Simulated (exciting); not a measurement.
**Electron–core-hole interaction in the O K spectrum of Li3BrO**

Aim: the O K absorption edge of Li3BrO with the electron–hole interaction treated explicitly, and what each term of the kernel does.

Calculated with exciting sodium; X-ray absorption, core-level Bethe-Salpeter equation, exchange and statically screened direct term, Tamm-Dancoff, all-electron LAPW+lo LDA.

## 1. The structure

It takes space group Pm-3m (No. 221, cubic). The conventional cell has a = 4.056 Å, b = 4.056 Å, c = 4.056 Å, α = 90.00°, β = 90.00°, γ = 90.00°. Br has 12 Li at 2.87 Å nearest. Nearest to O lie 6 Li at 2.03 Å. Li has 2 O at 2.03 Å and 4 Br at 2.87 Å and 8 Li at 2.87 Å nearest. Farther neighbours and most contacts between anions are not listed.

Structure file:

```xyz
5
Lattice="4.0560 0.0000 0.0000 0.0000 4.0560 0.0000 0.0000 0.0000 4.0560" Properties=species:S:1:pos:R:3 pbc="T T T"
Br    2.0280    2.0280    2.0280
O     0.0000    0.0000    0.0000
Li    0.0000    0.0000    2.0280
Li    0.0000    2.0280    0.0000
Li    2.0280    0.0000    0.0000
```

Differences between curves are given as r.m.s. difference over r.m.s. height.

## 2. The self-consistent potential

The species files are the program's own, with muffin-tin radii set in the input.

Input file input.xml:

```
<input>
  <title>Li3BrO</title>
  <structure speciespath="." autormt="false" epslat="1.0e-5">
    <crystal>
      <basevect>7.6647291601 0.0000000000 0.0000000000</basevect>
      <basevect>0.0000000000 7.6647291601 0.0000000000</basevect>
      <basevect>0.0000000000 0.0000000000 7.6647291601</basevect>
    </crystal>
    <species speciesfile="Br.xml" rmt="2.300">
      <atom coord="0.5000000000 0.5000000000 0.5000000000"/>
    </species>
    <species speciesfile="O.xml" rmt="1.813">
      <atom coord="0.0000000000 0.0000000000 0.0000000000"/>
    </species>
    <species speciesfile="Li.xml" rmt="1.904">
      <atom coord="0.0000000000 0.0000000000 0.5000000000"/>
      <atom coord="0.0000000000 0.5000000000 0.0000000000"/>
      <atom coord="0.5000000000 0.0000000000 0.0000000000"/>
    </species>
  </structure>
  <groundstate do="fromscratch" xctype="LDA_PW" ngridk="4 4 4" rgkmax="7" gmaxvr="14" nempty="8" swidth="0.001" maxscl="100" epsengy="1e-5"/>
</input>
```

Launch:

```console
OMP_NUM_THREADS=1 mpirun -n 4 exciting
```

Numbers of over 12 decimals in the logs are rounded to 6 here.

What it wrote:

```text
EXCITING SODIUM started
********************************************************************************
* Ground-state run starting from atomic densities                              *
********************************************************************************
+ Starting initialization                                                      +
[... lattice and species ...]
 Spin treatment                             :    spin-unpolarised
 Number of Bravais lattice symmetries       :      48
[...]
+ Self-consistent loop stopped                                                 +
 STATE.OUT is written
********************************************************************************
* Groundstate module stopped                                                   *
********************************************************************************
 Total time spent (seconds)                 :        48.15
- CAUTION! Warnings have been written in file WARNING.OUT !                    -
| EXCITING SODIUM stopped                                                      =
[key lines of the parts left out:]
Total energy                               :     -2700.67152569
Fermi energy                               :         0.11978713
```

Run time: 50 s. Hardware: 4 MPI ranks of Intel Xeon at 2.70GHz, shared host.

The warnings file holds hints only, no warning.

The mesh shows a gap of 3.96 eV. Core levels (Dirac, from the valence top):

```
atom  level  energy (eV)
  Br  2s1/2      -1723.0
  Br  2p1/2      -1552.5
  Br  2p3/2      -1505.0
  Br  3s1/2       -230.4
  Br  3p1/2       -171.1
  Br  3p3/2       -164.3
   O  1s1/2       -499.1
```

## 3. A richer basis for the empty states

Each species file gets more local orbitals, built from u and its energy derivative at 0.15 Ha and u at 0.9 Ha.

input.xml is that of step 2.

Input file SPECIES.xml, added lines:

```
<lo l="L">  <!-- L = 0, 1, 2 -->
  <wf matchingOrder="0" trialEnergy="0.1500" searchE="false"/>
  <wf matchingOrder="1" trialEnergy="0.1500" searchE="false"/>
  <wf matchingOrder="0" trialEnergy="0.9000" searchE="false"/>
</lo>
```

Launch:

```console
OMP_NUM_THREADS=1 mpirun -n 4 exciting
```

What it wrote:

```text
EXCITING SODIUM started
********************************************************************************
* Ground-state run starting from atomic densities                              *
********************************************************************************
+ Starting initialization                                                      +
[... lattice and species ...]
 Spin treatment                             :    spin-unpolarised
 Number of Bravais lattice symmetries       :      48
[...]
+ Self-consistent loop stopped                                                 +
 STATE.OUT is written
********************************************************************************
* Groundstate module stopped                                                   *
********************************************************************************
 Total time spent (seconds)                 :        44.57
- CAUTION! Warnings have been written in file WARNING.OUT !                    -
| EXCITING SODIUM stopped                                                      =
[key lines of the parts left out:]
Total energy                               :     -2700.67226676
Fermi energy                               :         0.12000560
```

It took 46 s on 4 MPI ranks.

Against the first ground state the total energy moves by -4 meV an atom and the gap by -0.01 eV.

## 4. Screening, kernels and BSE for O atom 2

The absorber has 6 Li at 2.03 Å (octahedral, site symmetry m-3m).

input.xml: that of step 3 with these lines changed.

```diff
@@ -20,3 +20,20 @@
   </structure>
-  <groundstate do="fromscratch" xctype="LDA_PW" ngridk="4 4 4" rgkmax="7" gmaxvr="14" nempty="8" swidth="0.001" maxscl="100" epsengy="1e-5"/>
+  <groundstate do="skip" xctype="LDA_PW" ngridk="4 4 4" rgkmax="7" gmaxvr="14" nempty="8" swidth="0.001" maxscl="100" epsengy="1e-5"/>
+  <xs xstype="BSE" ngridk="4 4 4" ngridq="4 4 4" vkloff="0.097 0.273 0.493" rgkmax="7" nempty="29" gqmax="3" lmaxapwwf="5" lmaxemat="2" broad="0.01654" tevout="true">
+    <energywindow intv="18.042 19.659" points="439"/>
+    <screening screentype="full" nempty="50"/>
+    <BSE xas="true" xasspecies="2" xasatom="1" xasedge="K" bsetype="singlet" nstlxas="1 25"/>
+    <qpointset>
+      <qpoint>0 0 0</qpoint>
+    </qpointset>
+    <plan>
+      <doonly task="xsgeneigvec"/>
+      <doonly task="writepmatxs"/>
+      <doonly task="scrgeneigvec"/>
+      <doonly task="scrwritepmat"/>
+      <doonly task="screen"/>
+      <doonly task="scrcoulint"/>
+      <doonly task="exccoulint"/>
+    </plan>
+  </xs>
 </input>
```

Input file input.xml for the last start (plan only):

```
  <plan>
    <doonly task="bse"/>
  </plan>
```

Launch:

```console
OMP_NUM_THREADS=1 mpirun -n 4 exciting
OMP_NUM_THREADS=4 exciting
```

What it wrote:

```text
| EXCITING SODIUM started for task xsgeneigvec ( 301)                          =
One-shot GS runs for BSE calculations
One-shot GS runs for k+qmt/2 grids
Info(xsgeneigvec): Generating eigenvectors for Q-point      1
Info(xsgeneigvec): Generation of eigenvectors finished
| EXCITING SODIUM started for task writepmatxs ( 320)                          =
Info(writepmatxs): Momentum matrix elements finished
| EXCITING SODIUM started for task scrgeneigvec ( 401)                         =
One-shot GS runs for BSE calculations
One-shot GS runs for k+qmt/2 grids
[...]
Info(setup_bse_block): Setting up RR part of hamiltonian
Info(setup_bse_block): Singlet spin state
Info(bse): Diagonalizing RR Hamiltonian (TDA)
Info(bse): Invoking Lapack routine ZHEEVR
      3200 eigen solutions found in the interval:
         i1=       1 i2=    3200
Info(bse): Writing excition energies and oscillator strengths to text file.
Info(makespectrum_dist): Making spectrum using formula for coupling with time reversed AR basis.
Info(makespectrum_dist): Using formalism for vanishing momentum transfer.
Info(writederived): Writing quantities derived from the macroscopic dielectric function.
Info(bselauncher): Spectrum finished for iqmt=  1
Info(bselauncher): All done for BSE type singlet
```

Elapsed: 17 min, on 4 MPI ranks.

Wall time by task: xsgeneigvec 11 s, writepmatxs 9.8 s, scrgeneigvec 9.5 s, scrwritepmat 7.3 s, screen 2.5 min, scrcoulint 6 min, exccoulint 7.5 min, bse 46 s.

The O K spectrum of O atom 2 (energy from the Kohn–Sham onset, core level to the lowest empty state found on the meshes used, 502.95 eV; the ground-state mesh sets it, and the shifted mesh has its lowest transition 0.38 eV above it; Im ε scaled to the maximum of the singlet run; cut below the end of the band set):

```
E (eV)  Im ε
  -4.5  0.02
  -4.0  0.03
  -3.5  0.03
  -3.0  0.04
  -2.5  0.06
  -2.0  0.08
  -1.5  0.13
  -1.0  0.25
  -0.5  0.64
   0.0  0.95
   0.5  0.67
   1.0  0.62
   1.5  0.91
   2.0  0.95
   2.5  0.69
   3.0  0.46
   3.5  0.35
   4.0  0.29
   4.5  0.24
   5.0  0.22
   5.5  0.24
   6.0  0.30
   6.5  0.31
   7.0  0.32
   7.5  0.32
   8.0  0.34
   8.5  0.40
   9.0  0.44
   9.5  0.37
  10.0  0.31
  10.5  0.31
  11.0  0.28
  11.5  0.26
  12.0  0.25
  12.5  0.22
  13.0  0.18
  13.5  0.15
  14.0  0.13
  14.5  0.13
  15.0  0.11
  15.5  0.11
  16.0  0.14
  16.5  0.15
  17.0  0.12
  17.5  0.10
  18.0  0.11
```

Maxima (height): -0.1 eV (0.96), 1.7 eV (1.00), 8.8 eV (0.45) and 16.4 eV (0.16).

The Hamiltonian has 3200 rows. The lowest groups of eigenvalues and the brightest ones, on the scale above (the program counts from the shifted mesh's onset, 0.38 eV higher). Core spinors bring spin-forbidden partners, so dark means forbidden by spin or by symmetry, and the shifted mesh splits states that symmetry would keep together:

```
energy (eV)  states within 10 meV  relative strength
     -0.717                     2             0.0019
     -0.381                     2             0.0018
     -0.317                     1               dark
     -0.301                     1               0.73
     -0.269                     3             0.0021
     -0.244                     1               0.80
     -0.143                     1               1.00
      0.095                     2               0.33
      1.710                     3               0.45
      1.772                     3               0.60
      2.134                     4               0.30
```

## 5. Independent particles

input.xml: that of step 4 with these lines changed.

```diff
@@ -24,3 +24,3 @@
     <screening screentype="full" nempty="50"/>
-    <BSE xas="true" xasspecies="2" xasatom="1" xasedge="K" bsetype="singlet" nstlxas="1 25"/>
+    <BSE xas="true" xasspecies="2" xasatom="1" xasedge="K" bsetype="IP" nstlxas="1 25"/>
     <qpointset>
@@ -29,9 +29,3 @@
     <plan>
-      <doonly task="xsgeneigvec"/>
-      <doonly task="writepmatxs"/>
-      <doonly task="scrgeneigvec"/>
-      <doonly task="scrwritepmat"/>
-      <doonly task="screen"/>
-      <doonly task="scrcoulint"/>
-      <doonly task="exccoulint"/>
+      <doonly task="bse"/>
     </plan>
```

Launch:

```console
OMP_NUM_THREADS=4 exciting
```

What it wrote:

```text
| EXCITING SODIUM started for task bse ( 445)                                  =
Info(bselauncher): Init time:    0.912714
Info(bselauncher): Setting up and diagonalizing BSE Hamiltonian.
Info(bselauncher): Using momentum transfer vectors from list :   1 to  1
Info(bselauncher): Distributing qmt-points over   1 processes.
Info(bselauncher): BSE type: IP
Info(bselauncher): Momentum transfer list index: iqmt=  1
Info(bselauncher): Momentum transfer: vqmtl=   0.000   0.000   0.000
Info(bse): Inspecting occupations...
Info(setranges_modxs): Number of non-reduced k-points:       64
[...]
highest unoccupied state:  41
  Opening gap with a scissor of:      0.000/H      0.000/eV
Info(select_transitions): Number of participating transitions:    3200
Info(bse): Selecting transitions...
Info(bse):bsegap (eV):   503.329685
Info(bse): IP requested, nothing much to do
Info(bse): Writing excition energies and oscillator strengths to text file.
Info(makespectrum_dist): Making spectrum using formula for coupling with time reversed AR basis.
Info(makespectrum_dist): Using formalism for vanishing momentum transfer.
Info(writederived): Writing quantities derived from the macroscopic dielectric function.
Info(bselauncher): Spectrum finished for iqmt=  1
Info(bselauncher): All done for BSE type IP
```

It took 3 s on 4 threads.

Maxima (height): 4.0 eV (0.67), 7.1 eV (0.37), 10.4 eV (0.44), 13.7 eV (0.48) and 17.4 eV (0.28); 1 lower ones aren't listed. Against the singlet run the r.m.s. difference is 78 %. Moving the earlier curve by +3.6 eV leaves 41 %. The highest maximum lies at 4.0 eV (0.67), against 1.7 eV (1.00).

## 6. Exchange alone

input.xml: that of step 5 with these lines changed.

```diff
@@ -24,3 +24,3 @@
     <screening screentype="full" nempty="50"/>
-    <BSE xas="true" xasspecies="2" xasatom="1" xasedge="K" bsetype="IP" nstlxas="1 25"/>
+    <BSE xas="true" xasspecies="2" xasatom="1" xasedge="K" bsetype="RPA" nstlxas="1 25"/>
     <qpointset>
```

Launch:

```console
OMP_NUM_THREADS=4 exciting
```

What it wrote:

```text
| EXCITING SODIUM started for task bse ( 445)                                  =
Info(bselauncher): Init time:    0.866326
Info(bselauncher): Setting up and diagonalizing BSE Hamiltonian.
Info(bselauncher): Using momentum transfer vectors from list :   1 to  1
Info(bselauncher): Distributing qmt-points over   1 processes.
Info(bselauncher): BSE type: RPA
Info(bselauncher): Momentum transfer list index: iqmt=  1
Info(bselauncher): Momentum transfer: vqmtl=   0.000   0.000   0.000
Info(bse): Inspecting occupations...
Info(setranges_modxs): Number of non-reduced k-points:       64
[...]
Info(setup_bse_block): Setting up RR part of hamiltonian
Info(setup_bse_block): Using RPA approximation
Info(bse): Diagonalizing RR Hamiltonian (TDA)
Info(bse): Invoking Lapack routine ZHEEVR
      3200 eigen solutions found in the interval:
         i1=       1 i2=    3200
Info(bse): Writing excition energies and oscillator strengths to text file.
Info(makespectrum_dist): Making spectrum using formula for coupling with time reversed AR basis.
Info(makespectrum_dist): Using formalism for vanishing momentum transfer.
Info(writederived): Writing quantities derived from the macroscopic dielectric function.
Info(bselauncher): Spectrum finished for iqmt=  1
Info(bselauncher): All done for BSE type RPA
```

Run time: 46 s. Hardware: 4 threads.

Maxima (height): 4.0 eV (0.65), 7.1 eV (0.37), 10.5 eV (0.44), 13.7 eV (0.50) and 17.4 eV (0.29); 1 lower ones aren't listed. Against the independent-particle run the r.m.s. difference is 3 %.

## 7. Direct term alone

input.xml: that of step 6 with these lines changed.

```diff
@@ -24,3 +24,3 @@
     <screening screentype="full" nempty="50"/>
-    <BSE xas="true" xasspecies="2" xasatom="1" xasedge="K" bsetype="RPA" nstlxas="1 25"/>
+    <BSE xas="true" xasspecies="2" xasatom="1" xasedge="K" bsetype="triplet" nstlxas="1 25"/>
     <qpointset>
```

Launch:

```console
OMP_NUM_THREADS=4 exciting
```

What it wrote:

```text
| EXCITING SODIUM started for task bse ( 445)                                  =
Info(bselauncher): Init time:    0.670631
Info(bselauncher): Setting up and diagonalizing BSE Hamiltonian.
Info(bselauncher): Using momentum transfer vectors from list :   1 to  1
Info(bselauncher): Distributing qmt-points over   1 processes.
Info(bselauncher): BSE type: triplet
Info(bselauncher): Momentum transfer list index: iqmt=  1
Info(bselauncher): Momentum transfer: vqmtl=   0.000   0.000   0.000
Info(bse): Inspecting occupations...
[...]
Info(setup_bse_block): Setting up RR part of hamiltonian
Info(setup_bse_block): Triplet spin state
Info(bse): Diagonalizing RR Hamiltonian (TDA)
Info(bse): Invoking Lapack routine ZHEEVR
      3200 eigen solutions found in the interval:
         i1=       1 i2=    3200
Info(bse): Writing excition energies and oscillator strengths to text file.
Info(makespectrum_dist): Making spectrum using formula for coupling with time reversed AR basis.
Info(makespectrum_dist): Using formalism for vanishing momentum transfer.
Info(writederived): Writing quantities derived from the macroscopic dielectric function.
Info(bselauncher): Spectrum finished for iqmt=  1
Info(bselauncher): All done for BSE type triplet
```

The job ended after 52 s (4 threads).

Maxima (height): -0.2 eV (1.02), 1.7 eV (1.01), 8.8 eV (0.44) and 16.4 eV (0.15). Against the singlet run the r.m.s. difference is 4 %. The highest maximum lies at -0.2 eV (1.02), against 1.7 eV (1.00).

## 8. Broadening

Changed against the first singlet run: half width (eV) from 0.45 to 1.35.

input.xml: that of step 7 with these lines changed.

```diff
@@ -21,6 +21,6 @@
   <groundstate do="skip" xctype="LDA_PW" ngridk="4 4 4" rgkmax="7" gmaxvr="14" nempty="8" swidth="0.001" maxscl="100" epsengy="1e-5"/>
-  <xs xstype="BSE" ngridk="4 4 4" ngridq="4 4 4" vkloff="0.097 0.273 0.493" rgkmax="7" nempty="29" gqmax="3" lmaxapwwf="5" lmaxemat="2" broad="0.01654" tevout="true">
+  <xs xstype="BSE" ngridk="4 4 4" ngridq="4 4 4" vkloff="0.097 0.273 0.493" rgkmax="7" nempty="29" gqmax="3" lmaxapwwf="5" lmaxemat="2" broad="0.04961" tevout="true">
     <energywindow intv="18.042 19.659" points="439"/>
     <screening screentype="full" nempty="50"/>
-    <BSE xas="true" xasspecies="2" xasatom="1" xasedge="K" bsetype="triplet" nstlxas="1 25"/>
+    <BSE xas="true" xasspecies="2" xasatom="1" xasedge="K" bsetype="singlet" nstlxas="1 25"/>
     <qpointset>
```

Launch:

```console
OMP_NUM_THREADS=4 exciting
```

What it wrote:

```text
| EXCITING SODIUM started for task bse ( 445)                                  =
Info(bselauncher): Init time:    1.076356
Info(bselauncher): Setting up and diagonalizing BSE Hamiltonian.
Info(bselauncher): Using momentum transfer vectors from list :   1 to  1
Info(bselauncher): Distributing qmt-points over   1 processes.
Info(bselauncher): BSE type: singlet
Info(bselauncher): Momentum transfer list index: iqmt=  1
Info(bselauncher): Momentum transfer: vqmtl=   0.000   0.000   0.000
Info(bse): Inspecting occupations...
[...]
Info(setup_bse_block): Setting up RR part of hamiltonian
Info(setup_bse_block): Singlet spin state
Info(bse): Diagonalizing RR Hamiltonian (TDA)
Info(bse): Invoking Lapack routine ZHEEVR
      3200 eigen solutions found in the interval:
         i1=       1 i2=    3200
Info(bse): Writing excition energies and oscillator strengths to text file.
Info(makespectrum_dist): Making spectrum using formula for coupling with time reversed AR basis.
Info(makespectrum_dist): Using formalism for vanishing momentum transfer.
Info(writederived): Writing quantities derived from the macroscopic dielectric function.
Info(bselauncher): Spectrum finished for iqmt=  1
Info(bselauncher): All done for BSE type singlet
```

The job ended after 50 s (4 threads).

Against the singlet run the r.m.s. difference is 29 %. The highest maximum lies at 1.6 eV (0.62), against 1.7 eV (1.00). Only the width of each line changes; the area stays. A table step wider than the lines misses their tops.

```
E (eV)  first run  this run
 -10.0       0.01      0.02
  -9.0       0.01      0.02
  -8.0       0.01      0.02
  -7.0       0.01      0.03
  -6.0       0.01      0.04
  -5.0       0.02      0.05
  -4.0       0.03      0.07
  -3.0       0.04      0.11
  -2.0       0.08      0.18
  -1.0       0.25      0.34
   0.0       0.95      0.54
   1.0       0.62      0.59
   2.0       0.95      0.60
   3.0       0.46      0.47
   4.0       0.29      0.34
   5.0       0.22      0.29
   6.0       0.30      0.29
   7.0       0.32      0.31
   8.0       0.34      0.32
   9.0       0.44      0.33
  10.0       0.31      0.30
  11.0       0.28      0.27
  12.0       0.25      0.23
  13.0       0.18      0.19
  14.0       0.13      0.16
  15.0       0.11      0.14
  16.0       0.14      0.13
  17.0       0.12      0.12
  18.0       0.11      0.11
```

(Continued in part 2 of 2.)

[Banner, clock and machine lines of the logs are left out without a mark of their own.]

[Logs are printed without paths, hosts, clocks, repeated set-up lines and the standing remarks that a program may print on its own settings, such as how far it seeks lower states.]

[Hosts, paths, dates, database ids (printed as entryN), source tags and the programs' standing remarks are cut or masked in the printed files.]
